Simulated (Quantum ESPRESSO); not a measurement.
**BaFeO3 with and without spin polarisation**

Does BaFeO3 keep a moment from a parallel start?

Method: PBE with U = 2.7 eV on Fe d (ortho-atomic projectors); plane waves with GBRV 1.5 PBE potentials, no spin-orbit coupling, in Quantum ESPRESSO 7.5.

Most raw output is cut from this account.

The database entry behind the starting cell differs from later determinations by our own check (an axis about 1.3 % long against later determinations), so it need not match the best structure at ambient conditions.

**1. Set-up**

The structure is cubic, space group Pm-3m (No. 221). The conventional cell has a = 4.020 Å, b = 4.020 Å, c = 4.020 Å, α = 90.00°, β = 90.00°, γ = 90.00°. Ba has 12 O at 2.84 Å nearest. Fe has 6 O at 2.01 Å nearest. Nearest to O lie 2 Fe at 2.01 Å and 4 Ba at 2.84 Å. Farther neighbours and most contacts between anions are not listed.

The cell comes from the Crystallography Open Database.

**2. Run 1, typed as ferro +**

The signs are those of the starting moments on the seeded atoms, the atoms that are given a moment.

pw.in reads:

```
&CONTROL
  calculation = 'scf'
  prefix = 'pwscf'
  outdir = './tmp'
  pseudo_dir = './pseudo'
  disk_io = 'nowf'
/
&SYSTEM
  ibrav = 0
  celldm(1) = 8
  nat = 5
  ntyp = 3
  ecutwfc = 40
  ecutrho = 280
  nbnd = 33
  occupations = 'smearing'
  smearing = 'fd'
  degauss = 0.00999582
  nspin = 2
  starting_magnetization(1) = 0
  starting_magnetization(2) = 0.25
  starting_magnetization(3) = 0
/
&ELECTRONS
  conv_thr = 1d-08
  electron_maxstep = 150
  mixing_beta = 0.3
/
ATOMIC_SPECIES
Ba    137.3270 ba_pbe_v1.uspp.F.UPF
Fe     55.8450 fe_pbe_v1.5.uspp.F.UPF
O      15.9990 o_pbe_v1.2.uspp.F.UPF
CELL_PARAMETERS alat
   0.9495873776244    0.0000000000000    0.0000000000000
   0.0000000000000    0.9495873776244    0.0000000000000
   0.0000000000000    0.0000000000000    0.9495873776244
ATOMIC_POSITIONS crystal
Ba      0.0000000000    0.0000000000    0.0000000000
Fe      0.5000000000    0.5000000000    0.5000000000
O       0.5000000000    0.5000000000    0.0000000000
O       0.0000000000    0.5000000000    0.5000000000
O       0.5000000000    0.0000000000    0.5000000000
K_POINTS automatic
6 6 6 0 0 0
HUBBARD {ortho-atomic}
U Fe-3d 2.7000
```

Launch:

```
$ OMP_NUM_THREADS=1 mpirun -n 2 pw.x -nk 2 -in pw.in > pw.out
```

Elapsed: 50 s, on 2 MPI ranks of Arm Neoverse N1, shared host; peak memory 0.43 GiB.

Spin moment in the atom's sphere by atom:

```
atom  spin moment in the atom's sphere (μB)
 Ba1                                   0.01
 Fe2                                   3.52
  O3                                   0.11
  O4                                   0.11
  O5                                   0.11
```

Numbers from this step:

| Quantity | Value |
| --- | --- |
| smearing term TS | 0.09036 eV |
| magnetization | 4.189 μB |
| absolute magnetization | 4.348 μB |
| final state | ferromagnetic |

Spin density in the ac plane at fractional y = 0.500, with atoms of Fe and O within 0.2 Å of it.

Ten even steps from '_' (-0.1 e/Å³) to '@' (7.6 e/Å³), each cell a mean:
```
____________________________
____________________________
____________________________
____________________________
____________________________
__________..--==::__________
__________::%%@@==__________
__________::##%%--__________
__________..::::..__________
____________________________
____________________________
____________________________
____________________________
____________________________
```
Columns run along a (4.0 Å), rows up along c (4.0 Å). Atoms in or near the plane, at fractional coordinates: Fe at (0.50, 0.50), O at (0.50, 0.00), O at (0.00, 0.50).

Valence density in the ac plane at fractional y = 0.500, with atoms of Fe and O within 0.2 Å of it. It is the smooth field of the valence electrons, not physical close to the nuclei.

Ten steps, logarithmic in the rise over the least value, from '_' (0 e/Å³) to '@' (22 e/Å³), each cell a mean:
```
______..--++####**--..______
______..::==++++==::..______
________..::----::..________
......__....::::::..____....
==--::....--==++--::....::--
**++--::--**%%@@##--::::==**
##**==::==%%@@@@@@++::--++##
##**==::--##@@@@%%==::--++##
++==--::::++##%%**--..::==++
--::......::--==--......::--
....____..::::::::..____....
________..--====--::..______
______..::==****++--..______
______..--++####**==..______
```
Columns run along a (4.0 Å), rows up along c (4.0 Å). Atoms in or near the plane, at fractional coordinates: Fe at (0.50, 0.50), O at (0.50, 0.00), O at (0.00, 0.50).

**3. Start 2: no spin polarisation**

pw.in: that of step 2 with these lines changed.

```diff
@@ -14,3 +14,3 @@
   ecutrho = 280
-  nbnd = 33
+  nbnd = 31
   occupations = 'smearing'
@@ -18,6 +18,2 @@
   degauss = 0.00999582
-  nspin = 2
-  starting_magnetization(1) = 0
-  starting_magnetization(2) = 0.25
-  starting_magnetization(3) = 0
 /
```

The job ended after 27 s (2 MPI ranks; peak memory 0.4 GiB; 53 s of CPU time).

Read from the output:

```yaml
smearing_term_ts: 0.3915 eV
final_state: non-magnetic (no spin polarisation)
```

**4. Energies of the orders**

An order is kept where moments of 0.15 μB or more survive with the typed signs; meshes match where a doubled cell samples the same k points as the first cell.

Orders:

```
               start    final state  typed order kept  energy over the lowest (meV a seeded atom)  largest site moment (μB)  net moment (μB a cell of the first run)  mesh matched  CPU time (s)
             ferro +  ferromagnetic               yes                                           0                      3.52                                    4.189           yes         98.88
no spin polarisation   non-magnetic                 -                                        2136                         0                                        0           yes         52.94
```

**5. The lowest state again, with its states saved**

pw.in: that of step 3 with these lines changed.

```diff
@@ -5,3 +5,3 @@
   pseudo_dir = './pseudo'
-  disk_io = 'nowf'
+  disk_io = 'low'
 /
@@ -14,3 +14,3 @@
   ecutrho = 280
-  nbnd = 31
+  nbnd = 37
   occupations = 'smearing'
@@ -18,2 +18,6 @@
   degauss = 0.00999582
+  nspin = 2
+  starting_magnetization(1) = 0
+  starting_magnetization(2) = 0.25
+  starting_magnetization(3) = 0
 /
```

The job ended after 57 s (2 MPI ranks; peak memory 0.44 GiB).

Numbers from this step:

```
smearing term TS       : 0.09036 eV
magnetization          : 4.19 μB
absolute magnetization : 4.348 μB
final state            : ferromagnetic
largest moment         : 3.520 μB
```

**6. Löwdin moments**

projwfc.x projects the saved states on orthogonalised atomic orbitals of the pseudopotential files.

It took 3.2 s on 2 MPI ranks; peak memory 0.3 GiB.

```
atom  moment in the sphere (μB)  Löwdin moment (μB)  Löwdin charge (e)
 Ba1                      0.007               0.005              9.602
 Fe2                      3.520               3.821             15.188
  O3                      0.112               0.123              6.373
  O4                      0.112               0.123              6.373
  O5                      0.112               0.123              6.373
```

**7. Occupations of the corrected shells in the lowest state**

Occupations of the Hubbard shells:

```
block  type  shell  spin  electrons             occupation numbers
    2    Fe     3d    up       4.77  0.891 0.891 0.996 0.996 0.996
    2    Fe     3d  down      1.009  0.166 0.166 0.166 0.256 0.256
```

**8. What came out**

```json
{
  "state found": "ferromagnetic (from ferro +)",
  "largest site moment": "3.52 μB",
  "state without moments (under the same U)": "2136 meV a seeded atom higher"
}
```

What this shows: Under a U the spinless run pays the Hubbard penalty of a partly filled shell, so its energy overstates what forming the moments gains. The largest moment reads 3.52 μB in the sphere and 3.82 μB by Löwdin projection; a site moment hangs on how space is shared out. No opposed start was run, so this says nothing of the order that the crystal takes. Energies are free energies at an electronic temperature of 1580 K, which lowers moments and differences where the moments are itinerant. The smearing term is large for its width, so states at the Fermi level are partly filled: at this level the cell is a metal or has a gap of a few widths at most. In another run degenerate orbitals of a corrected shell are partly filled, so under the U its energy may be too high.

[Logs and program files are shortened in this print: banners, set-up blocks, solver, clock and traceback lines can be left out without a mark of their own.]

[Logs are printed without paths, hosts, clocks, repeated set-up lines and the standing remarks that a program may print on its own settings, such as how far it seeks lower states.]

[Hosts, paths, dates, database ids (printed as entryN), source tags and the programs' standing remarks are cut or masked in the printed files.]

[Where a cell is said to come from a database of computed structures, the database is the Materials Project.]
